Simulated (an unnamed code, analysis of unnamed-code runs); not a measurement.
# LaNbO4 (C2/c): the host for defect calculations, part 3 of 3

Aim: the runs on the perfect crystal LaNbO4 (C2/c) that a defect calculation needs first.

unnamed code; plane-wave PAW DFT, LDA; single point of the host's primitive cell on a dense mesh (the session's first sound run).

So far: Set-up; Primitive cell on a dense mesh; Self-consistent run; Defect free supercell relaxed from its symmetric sites.

## 5. Defect free supercell relaxed from displaced atoms

This step: plane-wave PAW DFT, LDA; relaxation of the defect-free supercell from random displacements, a test of the host's stability (unnamed code).

File pristine.rattled/input.yaml:

```yaml
crystal:
  lattice:
    - [7.157647041, -11.2667531618, 0.0693029407]
    - [7.157647041, 11.2667531618, 0.0693029407]
    - [-9.8990578015, 0.0, 11.6703477729]
  atoms:
    - { symbol: La, position: [0.3157257972, 0.1842742028, 0.25] }
    - { symbol: La, position: [0.1842742028, 0.3157257972, 0.0833333333] }
    - { symbol: Nb, position: [0.0490632667, 0.4509367333, 0.25] }
    - { symbol: Nb, position: [0.4509367333, 0.0490632667, 0.0833333333] }
    - { symbol: O, position: [0.3992338708, 0.3687551464, 0.1006618997] }
    - { symbol: O, position: [0.1312448536, 0.1007661292, 0.066004767] }
    - { symbol: O, position: [0.1007661292, 0.1312448536, 0.2326714336] }
    - { symbol: O, position: [0.3687551464, 0.3992338708, 0.2673285664] }
    - { symbol: O, position: [0.0281290734, 0.3225705598, 0.2793380527] }
    - { symbol: O, position: [0.1774294402, 0.4718709266, 0.2206619473] }
    - { symbol: O, position: [0.4718709266, 0.1774294402, 0.0539952806] }
    - { symbol: O, position: [0.3225705598, 0.0281290734, 0.112671386] }
    - { symbol: La, position: [0.3157257972, 0.1842742028, 0.5833333333] }
    - { symbol: La, position: [0.1842742028, 0.3157257972, 0.4166666667] }
    - { symbol: Nb, position: [0.0490632667, 0.4509367333, 0.5833333333] }
    - { symbol: Nb, position: [0.4509367333, 0.0490632667, 0.4166666667] }
    - { symbol: O, position: [0.3992338708, 0.3687551464, 0.433995233] }
    - { symbol: O, position: [0.1312448536, 0.1007661292, 0.3993381003] }
    - { symbol: O, position: [0.1007661292, 0.1312448536, 0.566004767] }
    - { symbol: O, position: [0.3687551464, 0.3992338708, 0.6006618997] }
    - { symbol: O, position: [0.0281290734, 0.3225705598, 0.612671386] }
    - { symbol: O, position: [0.1774294402, 0.4718709266, 0.5539952806] }
    - { symbol: O, position: [0.4718709266, 0.1774294402, 0.387328614] }
    - { symbol: O, position: [0.3225705598, 0.0281290734, 0.4460047194] }
    - { symbol: La, position: [0.3157257972, 0.1842742028, 0.9166666667] }
    - { symbol: La, position: [0.1842742028, 0.3157257972, 0.75] }
    - { symbol: Nb, position: [0.0490632667, 0.4509367333, 0.9166666667] }
    - { symbol: Nb, position: [0.4509367333, 0.0490632667, 0.75] }
    - { symbol: O, position: [0.3992338708, 0.3687551464, 0.7673285664] }
    - { symbol: O, position: [0.1312448536, 0.1007661292, 0.7326714336] }
[... 108 atom lines left out ...]
    - { symbol: O, position: [0.6007661292, 0.6312448536, 0.8993381003] }
    - { symbol: O, position: [0.8687551464, 0.8992338708, 0.933995233] }
    - { symbol: O, position: [0.5281290734, 0.8225705598, 0.9460047194] }
    - { symbol: O, position: [0.6774294402, 0.9718709266, 0.887328614] }
    - { symbol: O, position: [0.9718709266, 0.6774294402, 0.7206619473] }
    - { symbol: O, position: [0.8225705598, 0.5281290734, 0.7793380527] }
basis:
  ecutwfc: 420
  xc_grid: 2
hamiltonian:
  xc: lda
kpoints:
  mp_grid: { grid: [1, 1, 1] }
scf:
  occupations: { method: fermi_dirac, width: 0.01 }
  max_iter: 80
output:
  forces: true
relax:
  f_tol: 0.01
  max_steps: 120
  random_displacement: { amplitude: 0.08, seed: 57 }
checkpoint:
  write: "../pristine.rattled.run"
  compress: false
  write_wavefunctions: false
  write_every: 100000
```

The run is started by

```bash
$ dft run input.yaml --threads 4 --pin off --max-ram 15073MiB --backend cpu --events-out ev --progress --plain --runs-dir out
```

Numbers of over 12 decimals in the logs are rounded to 6 here.

Log:

```text
[...]
Crystal: 144 atoms, lattice volume = 1897.733 Å³
Basis set: ecut = 420 eV, 37073 PW (Γ), exchange–correlation on 180×180×216 points (8 copies of the dense FFT grid, shifted against one another)
Bands: 720, of which v1, the nominal top of the filled ones, is band 576 counted from 1 (575 counted from 0)
Symmetry: 1 space group operations
k-points: 1
[...]
SCF iter   1: F=—  HF=-305969.888691 eV  |F-HF|=—  |Δ(HF+E_count)|=         —  Δρ=1.76e-2  dr2=5.45e0  ethr=1.77e-3  ⟨swp⟩=5.0  Hψ=2596  notcnv=0  defer=117
[...]
SCF iter   9: F=-305968.640441 eV  HF=-305968.640442 eV  |F-HF|=1.39e-6  |Δ(HF+E_count)|=   1.50e-6  Δρ=1.03e-5  dr2=1.86e-6  ethr=2.17e-10  ⟨swp⟩=4.0  Hψ=1877  notcnv=0
SCF 1 converged in 9 iterations: F = -305968.640441 eV  dr2 = 1.86e-6
[...]
relax step   1: F+E_penalty+E_count = -305968.64044074 eV  Δ(F+E_penalty+E_count) = +0.000e0 eV  max|allowed force component| = 4.278e0 eV/Å  Δτ_max = 0.0000 Å  (9 SCF iters, dr2 threshold 2.50e-6 eV, accepted)
[... the SCF cycles and remarks between the steps are left out from here to the last step ...]
relax step   2: F+E_penalty+E_count = -305974.21890456 eV  Δ(F+E_penalty+E_count) = -5.578e0 eV  max|allowed force component| = 1.808e0 eV/Å  Δτ_max = 0.1948 Å  (7 SCF iters, dr2 threshold 1.00e-4 eV, accepted)
relax step   3: F+E_penalty+E_count = -305976.01151112 eV  Δ(F+E_penalty+E_count) = -1.793e0 eV  max|allowed force component| = 1.670e-1 eV/Å  Δτ_max = 0.1238 Å  (7 SCF iters, dr2 threshold 1.00e-4 eV, accepted)
relax step   4: F+E_penalty+E_count = -305976.04415417 eV  Δ(F+E_penalty+E_count) = -3.264e-2 eV  max|allowed force component| = 1.326e-2 eV/Å  Δτ_max = 0.0248 Å  (7 SCF iters, dr2 threshold 1.74e-6 eV, accepted)
SCF iter   1: F=—  HF=-305976.044162 eV  |F-HF|=—  |Δ(HF+E_count)|=         —  Δρ=2.22e-4  dr2=5.79e-4  ethr=4.90e-7  ⟨swp⟩=2.0  Hψ=1371  notcnv=0  defer=140
[...]
SCF iter   6: F=-305976.044571 eV  HF=-305976.044572 eV  |F-HF|=2.75e-8  |Δ(HF+E_count)|=   8.57e-8  Δρ=1.89e-6  dr2=6.86e-8  ethr=8.68e-12  ⟨swp⟩=3.0  Hψ=2318  notcnv=0
SCF 5 converged in 6 iterations: F = -305976.044571 eV  dr2 = 6.86e-8
relax step   5: F+E_penalty+E_count = -305976.04457150 eV  Δ(F+E_penalty+E_count) = -4.173e-4 eV  max|allowed force component| = 2.401e-3 eV/Å  Δτ_max = 0.0035 Å  (6 SCF iters, accepted)
SCF converged after 6 iterations
Free energy (F): -305976.044571 eV
[...]
Internal energy: -305976.044571 eV  (E = F + TS)
E sigma→0 (E₀):  -305976.044571 eV
Fermi energy:    11.152129 eV
[...]
--- Forces (eV/Å), atoms counted from 1 ---
  atom   1  La     0.00069003     0.00183221    -0.00136621
  atom   2  La    -0.00014286    -0.00143859    -0.00103440
  atom   3  Nb    -0.00121881     0.00016887    -0.00085792
  atom   4  Nb     0.00196997     0.00185270    -0.00144450
  atom   5  O      0.00053391     0.00095683    -0.00005509
  atom   6  O     -0.00059291     0.00116053     0.00056464
  atom   7  O     -0.00090336    -0.00098428     0.00037025
  atom   8  O      0.00022704    -0.00053175     0.00017216
  atom   9  O     -0.00029327     0.00000627     0.00012221
  atom  10  O     -0.00004407     0.00078631    -0.00109500
  atom  11  O     -0.00022351    -0.00086572    -0.00021772
  atom  12  O     -0.00012551     0.00018134     0.00037321
  atom  13  La     0.00024079     0.00026003     0.00043212
  atom  14  La     0.00158580    -0.00021544    -0.00052973
  atom  15  Nb     0.00043625     0.00145247     0.00113139
  atom  16  Nb     0.00129518     0.00020172     0.00240048
  atom  17  O     -0.00079126    -0.00072962     0.00099672
  atom  18  O     -0.00031240    -0.00008119     0.00004097
  atom  19  O      0.00070554     0.00093074    -0.00118709
  atom  20  O     -0.00018415     0.00029379    -0.00004191
  atom  21  O     -0.00017817    -0.00047956     0.00014406
  atom  22  O      0.00017831     0.00026172     0.00007023
  atom  23  O     -0.00055374    -0.00137393    -0.00028031
  atom  24  O      0.00022502     0.00011999    -0.00032526
  atom  25  La    -0.00035826    -0.00080870     0.00002083
  atom  26  La    -0.00029053     0.00160657     0.00167666
  atom  27  Nb    -0.00167081    -0.00003370    -0.00080154
  atom  28  Nb    -0.00040733    -0.00033938     0.00154750
  atom  29  O      0.00065227     0.00023091    -0.00053880
  atom  30  O      0.00030715    -0.00052097    -0.00106473
  atom  31  O     -0.00026203    -0.00071937    -0.00048995
  atom  32  O      0.00125296     0.00005850     0.00003005
  atom  33  O      0.00071976     0.00024603     0.00100738
  atom  34  O      0.00074667     0.00009861     0.00030431
  atom  35  O      0.00061464     0.00058901    -0.00037367
  atom  36  O      0.00034993     0.00057021     0.00025274
  atom  37  La    -0.00092436    -0.00130042    -0.00006880
  atom  38  La    -0.00024012     0.00067272    -0.00005634
  atom  39  Nb     0.00025035     0.00058651    -0.00180491
  atom  40  Nb     0.00015537    -0.00047182     0.00062225
[...]
atom 133  La     0.00085628     0.00013757    -0.00081837
  atom 134  La    -0.00009437    -0.00069296    -0.00004533
  atom 135  Nb     0.00110108    -0.00001777    -0.00108710
  atom 136  Nb     0.00118236     0.00049243     0.00140095
  atom 137  O      0.00072125     0.00051881     0.00068196
  atom 138  O     -0.00138346     0.00057540     0.00031456
  atom 139  O     -0.00090678     0.00002618     0.00123368
  atom 140  O     -0.00057493    -0.00109969     0.00033132
  atom 141  O     -0.00061680    -0.00140752    -0.00009657
  atom 142  O     -0.00031284     0.00041727     0.00033728
  atom 143  O     -0.00000293    -0.00044939    -0.00151478
  atom 144  O      0.00035220    -0.00036107     0.00019933
  max |Σ_I F_I| component: 4.75e-5 eV/Å
--- Relaxed structure (5 steps of the walk, 5 accepted, 0 SCFs on fresh bases) ---
  F+E_penalty+E_count = -305976.04457150 eV   max|allowed force component| = 2.401e-3 eV/Å
  atoms:
    - { symbol: La, position: [0.315793, 0.184183, 0.250181] }
    - { symbol: La, position: [0.184428, 0.315531, 0.083513] }
    - { symbol: Nb, position: [0.049278, 0.450704, 0.250174] }
    - { symbol: Nb, position: [0.450944, 0.048986, 0.083496] }
    - { symbol: O, position: [0.399326, 0.368579, 0.100960] }
    - { symbol: O, position: [0.131376, 0.100616, 0.066046] }
    - { symbol: O, position: [0.100878, 0.131114, 0.232708] }
    - { symbol: O, position: [0.368852, 0.399089, 0.267631] }
    - { symbol: O, position: [0.028232, 0.322328, 0.279488] }
    - { symbol: O, position: [0.177673, 0.471758, 0.220885] }
    - { symbol: O, position: [0.471980, 0.177365, 0.054185] }
    - { symbol: O, position: [0.322579, 0.027956, 0.112820] }
    - { symbol: La, position: [0.315784, 0.184174, 0.583501] }
    - { symbol: La, position: [0.184439, 0.315529, 0.416839] }
    - { symbol: Nb, position: [0.049263, 0.450683, 0.583491] }
    - { symbol: Nb, position: [0.450923, 0.048992, 0.416816] }
    - { symbol: O, position: [0.399356, 0.368634, 0.434302] }
    - { symbol: O, position: [0.131358, 0.100619, 0.399371] }
    - { symbol: O, position: [0.100853, 0.131061, 0.566026] }
    - { symbol: O, position: [0.368867, 0.399093, 0.600969] }
    - { symbol: O, position: [0.028196, 0.322299, 0.612796] }
    - { symbol: O, position: [0.177641, 0.471726, 0.554184] }
    - { symbol: O, position: [0.471990, 0.177406, 0.387544] }
    - { symbol: O, position: [0.322562, 0.027963, 0.446144] }
    - { symbol: La, position: [0.315757, 0.184161, 0.916835] }
    - { symbol: La, position: [0.184408, 0.315471, 0.750135] }
    - { symbol: Nb, position: [0.049251, 0.450673, 0.916815] }
    - { symbol: Nb, position: [0.450937, 0.049001, 0.750164] }
    - { symbol: O, position: [0.399318, 0.368580, 0.767626] }
    - { symbol: O, position: [0.131335, 0.100586, 0.732701] }
    - { symbol: O, position: [0.100860, 0.131109, 0.899380] }
    - { symbol: O, position: [0.368815, 0.399044, 0.934283] }
    - { symbol: O, position: [0.028197, 0.322293, 0.946128] }
    - { symbol: O, position: [0.177611, 0.471689, 0.887491] }
    - { symbol: O, position: [0.471977, 0.177376, 0.720850] }
    - { symbol: O, position: [0.322564, 0.027952, 0.779481] }
    - { symbol: La, position: [0.315773, 0.684189, 0.250159] }
    - { symbol: La, position: [0.184416, 0.815500, 0.083476] }
    - { symbol: Nb, position: [0.049278, 0.950701, 0.250174] }
    - { symbol: Nb, position: [0.450922, 0.548981, 0.083478] }
    - { symbol: O, position: [0.399345, 0.868593, 0.100949] }
    - { symbol: O, position: [0.131337, 0.600586, 0.066021] }
    - { symbol: O, position: [0.100865, 0.631098, 0.232697] }
    - { symbol: O, position: [0.368826, 0.899084, 0.267613] }
    - { symbol: O, position: [0.028219, 0.822323, 0.279490] }
    - { symbol: O, position: [0.177646, 0.971729, 0.220851] }
    - { symbol: O, position: [0.471961, 0.677345, 0.054144] }
    - { symbol: O, position: [0.322571, 0.527966, 0.112815] }
    - { symbol: La, position: [0.315776, 0.684180, 0.583496] }
    - { symbol: La, position: [0.184413, 0.815509, 0.416819] }
    - { symbol: Nb, position: [0.049249, 0.950675, 0.583484] }
    - { symbol: Nb, position: [0.450939, 0.549014, 0.416831] }
    - { symbol: O, position: [0.399319, 0.868585, 0.434285] }
    - { symbol: O, position: [0.131356, 0.600616, 0.399374] }
    - { symbol: O, position: [0.100881, 0.631113, 0.566047] }
    - { symbol: O, position: [0.368845, 0.899090, 0.600969] }
    - { symbol: O, position: [0.028222, 0.822297, 0.612799] }
    - { symbol: O, position: [0.177632, 0.971724, 0.554183] }
    - { symbol: O, position: [0.471981, 0.677377, 0.387499] }
    - { symbol: O, position: [0.322570, 0.527982, 0.446150] }
    - { symbol: La, position: [0.315752, 0.684146, 0.916809] }
    - { symbol: La, position: [0.184429, 0.815510, 0.750166] }
    - { symbol: Nb, position: [0.049253, 0.950692, 0.916841] }
    - { symbol: Nb, position: [0.450919, 0.549002, 0.750158] }
[...]
- { symbol: La, position: [0.815778, 0.184177, 0.250156] }
    - { symbol: La, position: [0.684430, 0.315517, 0.083495] }
    - { symbol: Nb, position: [0.549255, 0.450687, 0.250162] }
    - { symbol: Nb, position: [0.950945, 0.049000, 0.083505] }
[...]
- { symbol: La, position: [0.815756, 0.184167, 0.583478] }
    - { symbol: La, position: [0.684424, 0.315523, 0.416829] }
    - { symbol: Nb, position: [0.549277, 0.450713, 0.583508] }
    - { symbol: Nb, position: [0.950944, 0.049004, 0.416821] }
[...]
- { symbol: La, position: [0.815756, 0.184155, 0.916817] }
    - { symbol: La, position: [0.684430, 0.315513, 0.750168] }
    - { symbol: Nb, position: [0.549240, 0.450667, 0.916821] }
    - { symbol: Nb, position: [0.950953, 0.049003, 0.750165] }
[...]
- { symbol: La, position: [0.815760, 0.684165, 0.250150] }
    - { symbol: La, position: [0.684428, 0.815511, 0.083496] }
    - { symbol: Nb, position: [0.549268, 0.950697, 0.250154] }
    - { symbol: Nb, position: [0.950941, 0.548992, 0.083489] }
[...]
- { symbol: La, position: [0.815785, 0.684188, 0.583493] }
    - { symbol: La, position: [0.684423, 0.815517, 0.416819] }
    - { symbol: Nb, position: [0.549256, 0.950705, 0.583486] }
    - { symbol: Nb, position: [0.950953, 0.549015, 0.416837] }
[...]
- { symbol: O, position: [0.528200, 0.822319, 0.612790] }
    - { symbol: O, position: [0.677621, 0.971733, 0.554164] }
    - { symbol: O, position: [0.971972, 0.677369, 0.387501] }
    - { symbol: O, position: [0.822569, 0.527967, 0.446142] }
    - { symbol: La, position: [0.815763, 0.684171, 0.916827] }
    - { symbol: La, position: [0.684429, 0.815531, 0.750153] }
    - { symbol: Nb, position: [0.549252, 0.950680, 0.916828] }
    - { symbol: Nb, position: [0.950927, 0.548991, 0.750159] }
    - { symbol: O, position: [0.899337, 0.868596, 0.767626] }
    - { symbol: O, position: [0.631387, 0.600648, 0.732694] }
    - { symbol: O, position: [0.600850, 0.631095, 0.899343] }
    - { symbol: O, position: [0.868857, 0.899101, 0.934293] }
    - { symbol: O, position: [0.528211, 0.822312, 0.946152] }
    - { symbol: O, position: [0.677622, 0.971713, 0.887506] }
    - { symbol: O, position: [0.971998, 0.677400, 0.720888] }
    - { symbol: O, position: [0.822564, 0.527960, 0.779486] }
```

The job ended after 3.5 min (4 threads of Arm Neoverse V1, shared host; peak memory 3.5 GiB).

Relaxation path:

| step | energy less that of the first step (eV) | largest force component (eV/Å) |
| --- | --- | --- |
| 1 | 0.0000 | 4.2779 |
| 2 | -5.5785 | 1.8083 |
| 3 | -7.3711 | 0.1670 |
| 4 | -7.4037 | 0.0133 |
| 5 | -7.4041 | 0.0024 |

The relaxation ends 51 meV an atom lower than the displaced start, with a largest force component of 0.0024 eV/Å.

## 6. Summary of results

- supercell relaxed in its symmetry less the displaced and relaxed one: 0.000 eV
- energy an atom at the zone centre alone less that on the dense mesh: 0.001 eV

Step 5: The energy fell by 7.404 eV from the randomly displaced start; the atoms end within 0.005 Å of the sites as typed, once the mean shift is taken out. The displaced cell ends within 0.01 eV of the symmetric one relaxed in its symmetry, so no lower structure shows in this supercell. All at zero temperature.

[Logs are printed without paths, hosts, clocks, repeated set-up lines and the standing remarks that a program may print on its own settings, such as how far it seeks lower states.]

[Hosts, paths, dates, database ids (printed as entryN), source tags and the programs' standing remarks are cut or masked in the printed files.]

[Runs of the host that timed out are not shown.]

[For some hosts the program warned that the k-mesh of the response run may be too coarse for force constants and the static dielectric constant; such warnings are not always shown.]
